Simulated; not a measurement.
# Locating the muon in YPO4

The database entry behind the starting cell differs from later determinations by our own check (impure mineral, about 0.2 % long), so it need not match the best structure at ambient conditions.

Positive muons stop in YPO4. The zero-field polarisation below is simulated for a site relaxed by PBE, from the dipoles of the nearest spin-1/2 nuclei alone.

Zero field, powder, muon with the nuclei of the cluster table alone, static positions. The muon polarisation, P(t) by time:

time (μs), muon polarisation, P(t) and a bar from the least value:
```
      0.0       1.00 ##############################
      0.5       1.00 ##############################
      1.0       0.99 ##############################
      1.5       0.98 #############################
      2.0       0.97 #############################
      2.5       0.96 #############################
      3.0       0.94 ############################
      3.5       0.92 ###########################
      4.0       0.90 ##########################
      4.5       0.87 ##########################
      5.0       0.84 #########################
      5.5       0.81 ########################
      6.0       0.78 ######################
      6.5       0.74 #####################
      7.0       0.70 ####################
      7.5       0.67 ###################
      8.0       0.63 #################
      8.5       0.59 ################
      9.0       0.55 ###############
      9.5       0.51 #############
     10.0       0.47 ############
     10.5       0.43 ###########
     11.0       0.39 #########
     11.5       0.35 ########
     12.0       0.31 #######
     12.5       0.27 #####
     13.0       0.24 ####
     13.5       0.20 ###
     14.0       0.17 ##
     14.5       0.14 #
     15.0       0.11
```

**Question.** Which nuclei are coupled to the muon, and how far away are they?

The cluster is ³¹P at 2.16 Å and ³¹P at 2.47 Å. The muon's nearest atoms: O 1.03 Å, O 1.68 Å, P 2.16 Å, O 2.38 Å. Other geometries may fit nearly as well.

Cost of the run (relaxation of atoms and fields at the nuclei, PBE, Y4P4HO16, 25 atoms, charge +1, k-mesh 2×2×1, cutoff 420 eV): 33 s of wall time on 4 threads of Arm Neoverse V1, shared host.

[Logs are printed without paths, hosts, clocks, repeated set-up lines and the standing remarks that a program may print on its own settings, such as how far it seeks lower states.]

[Hosts, paths, dates, database ids (printed as entryN), source tags and the programs' standing remarks are cut or masked in the printed files.]
